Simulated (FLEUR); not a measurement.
# Magnetic state of BeCo from several starts

Aim: find out whether BeCo carries moments, and which collinear order costs least.

Main program and level: FLEUR MaX-R8.1; PBE; all-electron FLAPW, Dirac cores, scalar-relativistic bands.

Report form: the programs' logs are mostly left out.

### 1. Set-up

The structure is cubic, space group Pm-3m (No. 221). Conventional cell: a = 2.606 Å, b = 2.606 Å, c = 2.606 Å, α = 90.00°, β = 90.00°, γ = 90.00°. Nearest to Be lie 8 Co at 2.26 Å. Nearest to Co lie 8 Be at 2.26 Å. Farther neighbours are not listed.

Coordinates:

```xyz
2
Lattice="2.6060 0.0000 0.0000 0.0000 2.6060 0.0000 0.0000 0.0000 2.6060" Properties=species:S:1:pos:R:3 pbc="T T T"
Be    0.0000    0.0000    0.0000
Co    1.3030    1.3030    1.3030
```

### 2. Order 1, typed as ferro +

The parallel start comes first: it shows whether parallel moments hold.

inpgen writes inp.xml from crystal.txt; cutoffs, mixing, functional, smearing and local orbitals are then set in the file. The k list default-1 (kpts.xml, not shown) is a Γ-centred 10×10×10 mesh; where the ranks do not divide the number of points, some are split in two of half the weight.

File inp.xml:

```
<?xml version="1.0" encoding="UTF-8" standalone="no"?>
<fleurInput fleurInputVersion="0.39">
   <comment>
      BeCo
   </comment>
   <calculationSetup>
      <cutoffs Kmax="4.0" Gmax="12.0" GmaxXC="12.0" numbands="0"/>
      <scfLoop itmax="90" minDistance="0.00002" maxIterBroyd="15" imix="Anderson" alpha="0.05" precondParam="0.0" spinf="2.0" sdNocoIR="T"/>
      <coreElectrons ctail="T" frcor="F" kcrel="0" coretail_lmax="0"/>
      <xcFunctional name="pbe" relativisticCorrections="F"/>
      <magnetism jspins="2"/>
      <soc l_soc="F" theta="0.0" phi="0.0" spav="F"/>
      <expertModes spex="0" secvar="F"/>
      <geometryOptimization l_f="F" forcealpha="1.0" forcemix="BFGS" epsdisp="0.00001" epsforce="0.00001"/>
      <ldaU l_linMix="F" mixParam="0.05" spinf="1.0"/>
   </calculationSetup>
   <cell>
      <bzIntegration valenceElectrons="19.0" mode="hist" fermiSmearingEnergy="0.00110248">
         <kPointListSelection listName="default-1"/>
         <xi:include xmlns:xi="http://www.w3.org/2001/XInclude" href="kpts.xml"> </xi:include>
      </bzIntegration>
      <xi:include xmlns:xi="http://www.w3.org/2001/XInclude" href="sym.xml"> </xi:include>
      <bulkLattice scale="1.0">
         <bravaisMatrix>
            <row-1>    4.9246262807075993     0.0000000000000000     0.0000000000000000</row-1>
            <row-2>    0.0000000000000000     4.9246262807075993     0.0000000000000000</row-2>
            <row-3>    0.0000000000000000     0.0000000000000000     4.9246262807075993</row-3>
         </bravaisMatrix>
      </bulkLattice>
   </cell>
   <atomSpecies>
      <species name="Beryllium (Be)" element="Be" atomicNumber="4">
         <mtSphere radius="1.5" gridPoints="497" logIncrement="0.02"/>
         <atomicCutoffs lmax="6" lnonsphr="4"/>
         <electronConfig flipSpins="F">
            <coreConfig>(1s1/2)</coreConfig>
            <valenceConfig>(2s1/2)</valenceConfig>
         </electronConfig>
         <energyParameters s="2" p="2" d="3" f="4"/>
      </species>
      <species name="Cobalt (Co2.001" element="Co" atomicNumber="27">
         <mtSphere radius="2.4" gridPoints="793" logIncrement="0.015"/>
         <atomicCutoffs lmax="10" lnonsphr="8"/>
         <electronConfig flipSpins="F">
            <coreConfig>(1s1/2) (2s1/2) (2p1/2) (2p3/2)</coreConfig>
            <valenceConfig>(3s1/2) (3p1/2) (3p3/2) (4s1/2) (3d3/2) (3d5/2)</valenceConfig>
            <stateOccupation state="(3d3/2)" spinUp="1.5005" spinDown="1.2995"/>
            <stateOccupation state="(3d5/2)" spinUp="3.0" spinDown="1.2"/>
         </electronConfig>
         <energyParameters s="4" p="4" d="3" f="4"/>
         <lo type="SCLO" l="0" n="3" eDeriv="0"/>
         <lo type="SCLO" l="1" n="3" eDeriv="0"/>
      </species>
   </atomSpecies>
   <atomGroups>
      <atomGroup species="Beryllium (Be)">
         <relPos label="                   1">.0000000000 .0000000000 .0000000000</relPos>
         <force calculate="T" relaxXYZ="TTT"/>
      </atomGroup>
      <atomGroup species="Cobalt (Co2.001">
         <relPos label="                   2">1.000/2.000 1.000/2.000 1.000/2.000</relPos>
         <force calculate="T" relaxXYZ="TTT"/>
      </atomGroup>
   </atomGroups>
   <output dos="F" band="F" slice="F">
      <bandDOS minEnergy="-.5*Htr" maxEnergy="0.5*Htr" sigma="0.015" storeEVData="T"/>
      <plotting iplot="0" polar="F">
         <plot TwoD="T" vec1="  1.0  0.0  0.0" vec2="  0.0  1.0  0.0" vec3="  0.0  0.0  1.0" zero="  0.0  0.0  0.0" file="plot"/>
      </plotting>
      <moessbauerParams electricFieldGradient="F" isomerShift="F" coreHyperfine="F" valenceHyperfine="F"/>
   </output>
</fleurInput>
```

File crystal.txt:

```
BeCo
&input film=F cartesian=F /
2.60600000000  0.00000000000  0.00000000000
0.00000000000  2.60600000000  0.00000000000
0.00000000000  0.00000000000  2.60600000000
1.8897261246
1.0 1.0 1.0

2
4 0.00000000000  0.00000000000  0.00000000000
27 0.50000000000  0.50000000000  0.50000000000 : 2.001

&kpt div1=10 div2=10 div3=10 gamma=T /
```

Command:

```
$ OMP_NUM_THREADS=1 inpgen -f crystal.txt > inpgen.log  # inp.xml is then edited as shown
$ OMP_NUM_THREADS=1 mpirun -n 4 fleur_MPI > fleur.log
```

Run time: 12 s. Hardware: 4 MPI ranks of Intel Xeon 6975P-C (Granite Rapids), shared host; peak memory 0.25 GiB; 48 s of CPU time.

Read from the output:

```yaml
free_energy: -38320.9907 eV
program_s_band_gap_on_this_mesh_in_a_metal_only_a_level_spacing: 0.01510 eV
magnetization: 0.4351 μB
final_state: ferromagnetic
largest_moment: 0.4679 μB
```

After 27 cycles the largest moment stands at 0.468 μB.

### 3. Start 2: antiferro q=(1/2,1/2,1/2) +-

Reversing part of the moments tests the sign of the couplings between them.

The cell is doubled to 4 atoms to hold this order. The mesh is halved along the doubled vector, so that both cells sample the same points. The k list default-1 (kpts.xml, not shown) is a Γ-centred 5×10×10 mesh.

inp.xml, as its differences from that of step 2:

```diff
@@ -17,3 +17,3 @@
    <cell>
-      <bzIntegration valenceElectrons="19.0" mode="hist" fermiSmearingEnergy="0.00110248">
+      <bzIntegration valenceElectrons="38.0" mode="hist" fermiSmearingEnergy="0.00110248">
          <kPointListSelection listName="default-1"/>
@@ -24,5 +24,5 @@
          <bravaisMatrix>
-            <row-1>    4.9246262807075993     0.0000000000000000     0.0000000000000000</row-1>
-            <row-2>    0.0000000000000000     4.9246262807075993     0.0000000000000000</row-2>
-            <row-3>    0.0000000000000000     0.0000000000000000     4.9246262807075993</row-3>
+            <row-1>    9.8492525614151987     0.0000000000000000     0.0000000000000000</row-1>
+            <row-2>    4.9246262807075993     4.9246262807075993     0.0000000000000000</row-2>
+            <row-3>    4.9246262807075993     0.0000000000000000     4.9246262807075993</row-3>
          </bravaisMatrix>
@@ -53,2 +53,15 @@
       </species>
+      <species name="Cobalt (Co-2.001" element="Co" atomicNumber="27">
+         <mtSphere radius="2.4" gridPoints="793" logIncrement="0.015"/>
+         <atomicCutoffs lmax="10" lnonsphr="8"/>
+         <electronConfig flipSpins="F">
+            <coreConfig>(1s1/2) (2s1/2) (2p1/2) (2p3/2)</coreConfig>
+            <valenceConfig>(3s1/2) (3p1/2) (3p3/2) (4s1/2) (3d3/2) (3d5/2)</valenceConfig>
+            <stateOccupation state="(3d3/2)" spinUp="1.2995" spinDown="1.5005"/>
+            <stateOccupation state="(3d5/2)" spinUp="1.2" spinDown="3.0"/>
+         </electronConfig>
+         <energyParameters s="4" p="4" d="3" f="4"/>
+         <lo type="SCLO" l="0" n="3" eDeriv="0"/>
+         <lo type="SCLO" l="1" n="3" eDeriv="0"/>
+      </species>
    </atomSpecies>
@@ -56,3 +69,4 @@
       <atomGroup species="Beryllium (Be)">
-         <relPos label="                   1">.0000000000 .0000000000 .0000000000</relPos>
+         <relPos label="                   1">-1.000/4.000 .0000000000 .0000000000</relPos>
+         <relPos label="                   2">1.000/4.000 .0000000000 .0000000000</relPos>
          <force calculate="T" relaxXYZ="TTT"/>
@@ -60,3 +74,7 @@
       <atomGroup species="Cobalt (Co2.001">
-         <relPos label="                   2">1.000/2.000 1.000/2.000 1.000/2.000</relPos>
+         <relPos label="                   3">1.000/2.000 1.000/2.000 1.000/2.000</relPos>
+         <force calculate="T" relaxXYZ="TTT"/>
+      </atomGroup>
+      <atomGroup species="Cobalt (Co-2.001">
+         <relPos label="                   4">.0000000000 1.000/2.000 1.000/2.000</relPos>
          <force calculate="T" relaxXYZ="TTT"/>
```

File crystal.txt:

```
BeCo
&input film=F cartesian=F /
5.21200000000  0.00000000000  0.00000000000
2.60600000000  2.60600000000  0.00000000000
2.60600000000  0.00000000000  2.60600000000
1.8897261246
1.0 1.0 1.0

4
4 0.00000000000  0.00000000000  0.00000000000
4 0.50000000000  0.00000000000  0.00000000000
27 0.75000000000  0.50000000000  0.50000000000 : 2.001
27 0.25000000000  0.50000000000  0.50000000000 : -2.001

&kpt div1=5 div2=10 div3=10 gamma=T /
```

Run time: 34 s. Hardware: 4 MPI ranks; peak memory 0.32 GiB.

The spin moment in the muffin-tin sphere vanishes on all atoms.

This step gave:

- free energy: -76641.9670 eV
- program's band gap on this mesh (in a metal only a level spacing): 0.01775 eV
- final state: non-magnetic

It lies 7.24 meV a seeded atom over the first start.

### 4. Run 3 (antiferro q=(0,1/2,1/2) +-)

An opposed order shows whether neighbours prefer unlike signs.

This order needs a doubled cell of 4 atoms. The mesh is halved along the doubled vector, so that both cells sample the same points. The k list default-1 (kpts.xml, not shown) is a Γ-centred 10×5×10 mesh.

inp.xml, as its differences from that of step 3:

```diff
@@ -24,5 +24,5 @@
          <bravaisMatrix>
-            <row-1>    9.8492525614151987     0.0000000000000000     0.0000000000000000</row-1>
-            <row-2>    4.9246262807075993     4.9246262807075993     0.0000000000000000</row-2>
-            <row-3>    4.9246262807075993     0.0000000000000000     4.9246262807075993</row-3>
+            <row-1>    4.9246262807075993     0.0000000000000000     0.0000000000000000</row-1>
+            <row-2>    0.0000000000000000     9.8492525614151987     0.0000000000000000</row-2>
+            <row-3>    0.0000000000000000     4.9246262807075993     4.9246262807075993</row-3>
          </bravaisMatrix>
@@ -69,4 +69,4 @@
       <atomGroup species="Beryllium (Be)">
-         <relPos label="                   1">-1.000/4.000 .0000000000 .0000000000</relPos>
-         <relPos label="                   2">1.000/4.000 .0000000000 .0000000000</relPos>
+         <relPos label="                   1">.0000000000 .0000000000 .0000000000</relPos>
+         <relPos label="                   2">.0000000000 1.000/2.000 .0000000000</relPos>
          <force calculate="T" relaxXYZ="TTT"/>
@@ -74,3 +74,3 @@
       <atomGroup species="Cobalt (Co2.001">
-         <relPos label="                   3">1.000/2.000 1.000/2.000 1.000/2.000</relPos>
+         <relPos label="                   3">1.000/2.000 .0000000000 1.000/2.000</relPos>
          <force calculate="T" relaxXYZ="TTT"/>
@@ -78,3 +78,3 @@
       <atomGroup species="Cobalt (Co-2.001">
-         <relPos label="                   4">.0000000000 1.000/2.000 1.000/2.000</relPos>
+         <relPos label="                   4">1.000/2.000 1.000/2.000 1.000/2.000</relPos>
          <force calculate="T" relaxXYZ="TTT"/>
```

File crystal.txt:

```
BeCo
&input film=F cartesian=F /
2.60600000000  0.00000000000  0.00000000000
0.00000000000  5.21200000000  0.00000000000
0.00000000000  2.60600000000  2.60600000000
1.8897261246
1.0 1.0 1.0

4
4 0.00000000000  0.00000000000  0.00000000000
4 0.00000000000  0.50000000000  0.00000000000
27 0.50000000000  0.00000000000  0.50000000000 : 2.001
27 0.50000000000  0.50000000000  0.50000000000 : -2.001

&kpt div1=10 div2=5 div3=10 gamma=T /
```

It took 66 s on 4 MPI ranks; peak memory 0.35 GiB.

The spin moment in the muffin-tin sphere vanishes on all atoms.

This step gave:

```yaml
free_energy: -76641.9670 eV
program_s_band_gap_on_this_mesh_in_a_metal_only_a_level_spacing: 1.05e-7 eV
final_state: non-magnetic
```

It lies 7.24 meV a seeded atom over the first start.

### 5. Order 4, typed as antiferro q=(0,0,1/2) +-

The cell is doubled to 4 atoms to hold this order. The mesh is halved along the doubled vector, so that both cells sample the same points. The k list default-1 (kpts.xml, not shown) is a Γ-centred 10×10×5 mesh.

inp.xml, as its differences from that of step 4:

```diff
@@ -25,4 +25,4 @@
             <row-1>    4.9246262807075993     0.0000000000000000     0.0000000000000000</row-1>
-            <row-2>    0.0000000000000000     9.8492525614151987     0.0000000000000000</row-2>
-            <row-3>    0.0000000000000000     4.9246262807075993     4.9246262807075993</row-3>
+            <row-2>    0.0000000000000000     4.9246262807075993     0.0000000000000000</row-2>
+            <row-3>    0.0000000000000000     0.0000000000000000     9.8492525614151987</row-3>
          </bravaisMatrix>
@@ -69,4 +69,4 @@
       <atomGroup species="Beryllium (Be)">
-         <relPos label="                   1">.0000000000 .0000000000 .0000000000</relPos>
-         <relPos label="                   2">.0000000000 1.000/2.000 .0000000000</relPos>
+         <relPos label="                   1">.0000000000 .0000000000 -1.000/4.000</relPos>
+         <relPos label="                   2">.0000000000 .0000000000 1.000/4.000</relPos>
          <force calculate="T" relaxXYZ="TTT"/>
@@ -74,3 +74,3 @@
       <atomGroup species="Cobalt (Co2.001">
-         <relPos label="                   3">1.000/2.000 .0000000000 1.000/2.000</relPos>
+         <relPos label="                   3">1.000/2.000 1.000/2.000 .0000000000</relPos>
          <force calculate="T" relaxXYZ="TTT"/>
```

File crystal.txt:

```
BeCo
&input film=F cartesian=F /
2.60600000000  0.00000000000  0.00000000000
0.00000000000  2.60600000000  0.00000000000
0.00000000000  0.00000000000  5.21200000000
1.8897261246
1.0 1.0 1.0

4
4 0.00000000000  0.00000000000  0.00000000000
4 0.00000000000  0.00000000000  0.50000000000
27 0.50000000000  0.50000000000  0.25000000000 : 2.001
27 0.50000000000  0.50000000000  0.75000000000 : -2.001

&kpt div1=10 div2=10 div3=5 gamma=T /
```

Run time: 71 s. Hardware: 4 MPI ranks; peak memory 0.32 GiB; 4.7 min of CPU time.

Read from the output:

| Quantity | Value |
| --- | --- |
| free energy | -76641.9670 eV |
| program's band gap on this mesh (in a metal only a level spacing) | 0.008932 eV |
| final state | weak moments in the typed pattern, under 0.15 μB |

It lies 7.22 meV a seeded atom over the first start.

### 6. Run 5 (no spin polarisation)

A spinless run gives the zero against which the gain from the moments is read.

The k list default-1 (kpts.xml, not shown) is a Γ-centred 10×10×10 mesh.

File inp.xml:

```
<?xml version="1.0" encoding="UTF-8" standalone="no"?>
<fleurInput fleurInputVersion="0.39">
   <comment>
      BeCo
   </comment>
   <calculationSetup>
      <cutoffs Kmax="4.0" Gmax="12.0" GmaxXC="12.0" numbands="0"/>
      <scfLoop itmax="90" minDistance="0.00002" maxIterBroyd="15" imix="Anderson" alpha="0.05" precondParam="0.0" spinf="2.0" sdNocoIR="T"/>
      <coreElectrons ctail="T" frcor="F" kcrel="0" coretail_lmax="0"/>
      <xcFunctional name="pbe" relativisticCorrections="F"/>
      <magnetism jspins="1"/>
      <soc l_soc="F" theta="0.0" phi="0.0" spav="F"/>
      <expertModes spex="0" secvar="F"/>
      <geometryOptimization l_f="F" forcealpha="1.0" forcemix="BFGS" epsdisp="0.00001" epsforce="0.00001"/>
      <ldaU l_linMix="F" mixParam="0.05" spinf="1.0"/>
   </calculationSetup>
   <cell>
      <bzIntegration valenceElectrons="19.0" mode="hist" fermiSmearingEnergy="0.00110248">
         <kPointListSelection listName="default-1"/>
         <xi:include xmlns:xi="http://www.w3.org/2001/XInclude" href="kpts.xml"> </xi:include>
      </bzIntegration>
      <xi:include xmlns:xi="http://www.w3.org/2001/XInclude" href="sym.xml"> </xi:include>
      <bulkLattice scale="1.0">
         <bravaisMatrix>
            <row-1>    4.9246262807075993     0.0000000000000000     0.0000000000000000</row-1>
            <row-2>    0.0000000000000000     4.9246262807075993     0.0000000000000000</row-2>
            <row-3>    0.0000000000000000     0.0000000000000000     4.9246262807075993</row-3>
         </bravaisMatrix>
      </bulkLattice>
   </cell>
   <atomSpecies>
      <species name="Beryllium (Be)" element="Be" atomicNumber="4">
         <mtSphere radius="1.5" gridPoints="497" logIncrement="0.02"/>
         <atomicCutoffs lmax="6" lnonsphr="4"/>
         <electronConfig flipSpins="F">
            <coreConfig>(1s1/2)</coreConfig>
            <valenceConfig>(2s1/2)</valenceConfig>
         </electronConfig>
         <energyParameters s="2" p="2" d="3" f="4"/>
      </species>
      <species name="Cobalt (Co)" element="Co" atomicNumber="27">
         <mtSphere radius="2.4" gridPoints="793" logIncrement="0.015"/>
         <atomicCutoffs lmax="10" lnonsphr="8"/>
         <electronConfig flipSpins="F">
            <coreConfig>(1s1/2) (2s1/2) (2p1/2) (2p3/2)</coreConfig>
            <valenceConfig>(3s1/2) (3p1/2) (3p3/2) (4s1/2) (3d3/2) (3d5/2)</valenceConfig>
            <stateOccupation state="(3d3/2)" spinUp="1.400000" spinDown="1.400000"/>
            <stateOccupation state="(3d5/2)" spinUp="2.100000" spinDown="2.100000"/>
         </electronConfig>
         <energyParameters s="4" p="4" d="3" f="4"/>
         <lo type="SCLO" l="0" n="3" eDeriv="0"/>
         <lo type="SCLO" l="1" n="3" eDeriv="0"/>
      </species>
   </atomSpecies>
   <atomGroups>
      <atomGroup species="Beryllium (Be)">
         <relPos label="                   1">.0000000000 .0000000000 .0000000000</relPos>
         <force calculate="T" relaxXYZ="TTT"/>
      </atomGroup>
      <atomGroup species="Cobalt (Co)">
         <relPos label="                   2">1.000/2.000 1.000/2.000 1.000/2.000</relPos>
         <force calculate="T" relaxXYZ="TTT"/>
      </atomGroup>
   </atomGroups>
   <output dos="F" band="F" slice="F">
      <bandDOS minEnergy="-.5*Htr" maxEnergy="0.5*Htr" sigma="0.015" storeEVData="T"/>
      <plotting iplot="0" polar="F">
         <plot TwoD="T" vec1="  1.0  0.0  0.0" vec2="  0.0  1.0  0.0" vec3="  0.0  0.0  1.0" zero="  0.0  0.0  0.0" file="plot"/>
      </plotting>
      <moessbauerParams electricFieldGradient="F" isomerShift="F" coreHyperfine="F" valenceHyperfine="F"/>
   </output>
</fleurInput>
```

File crystal.txt:

```
BeCo
&input film=F cartesian=F /
2.60600000000  0.00000000000  0.00000000000
0.00000000000  2.60600000000  0.00000000000
0.00000000000  0.00000000000  2.60600000000
1.8897261246
1.0 1.0 1.0

2
4 0.00000000000  0.00000000000  0.00000000000
27 0.50000000000  0.50000000000  0.50000000000

&kpt div1=10 div2=10 div3=10 gamma=T /
```

Elapsed: 4.7 s, on 4 MPI ranks; peak memory 0.2 GiB; 18 s of CPU time.

Numbers from this step:

- free energy: -38320.9835 eV
- program's band gap on this mesh (in a metal only a level spacing): 0.01775 eV
- final state: non-magnetic (no spin polarisation)

It lies 7.24 meV a seeded atom over the first start.

(Continued in part 2 of 2.)

[Logs and program files are shortened in this print: banners, set-up blocks, solver, clock and traceback lines can be left out without a mark of their own.]

[Logs are printed without paths, hosts, clocks, repeated set-up lines and the standing remarks that a program may print on its own settings, such as how far it seeks lower states.]

[Hosts, paths, dates, database ids (printed as entryN), source tags and the programs' standing remarks are cut or masked in the printed files.]

[Where a cell is said to come from a database of computed structures, the database is the Materials Project.]
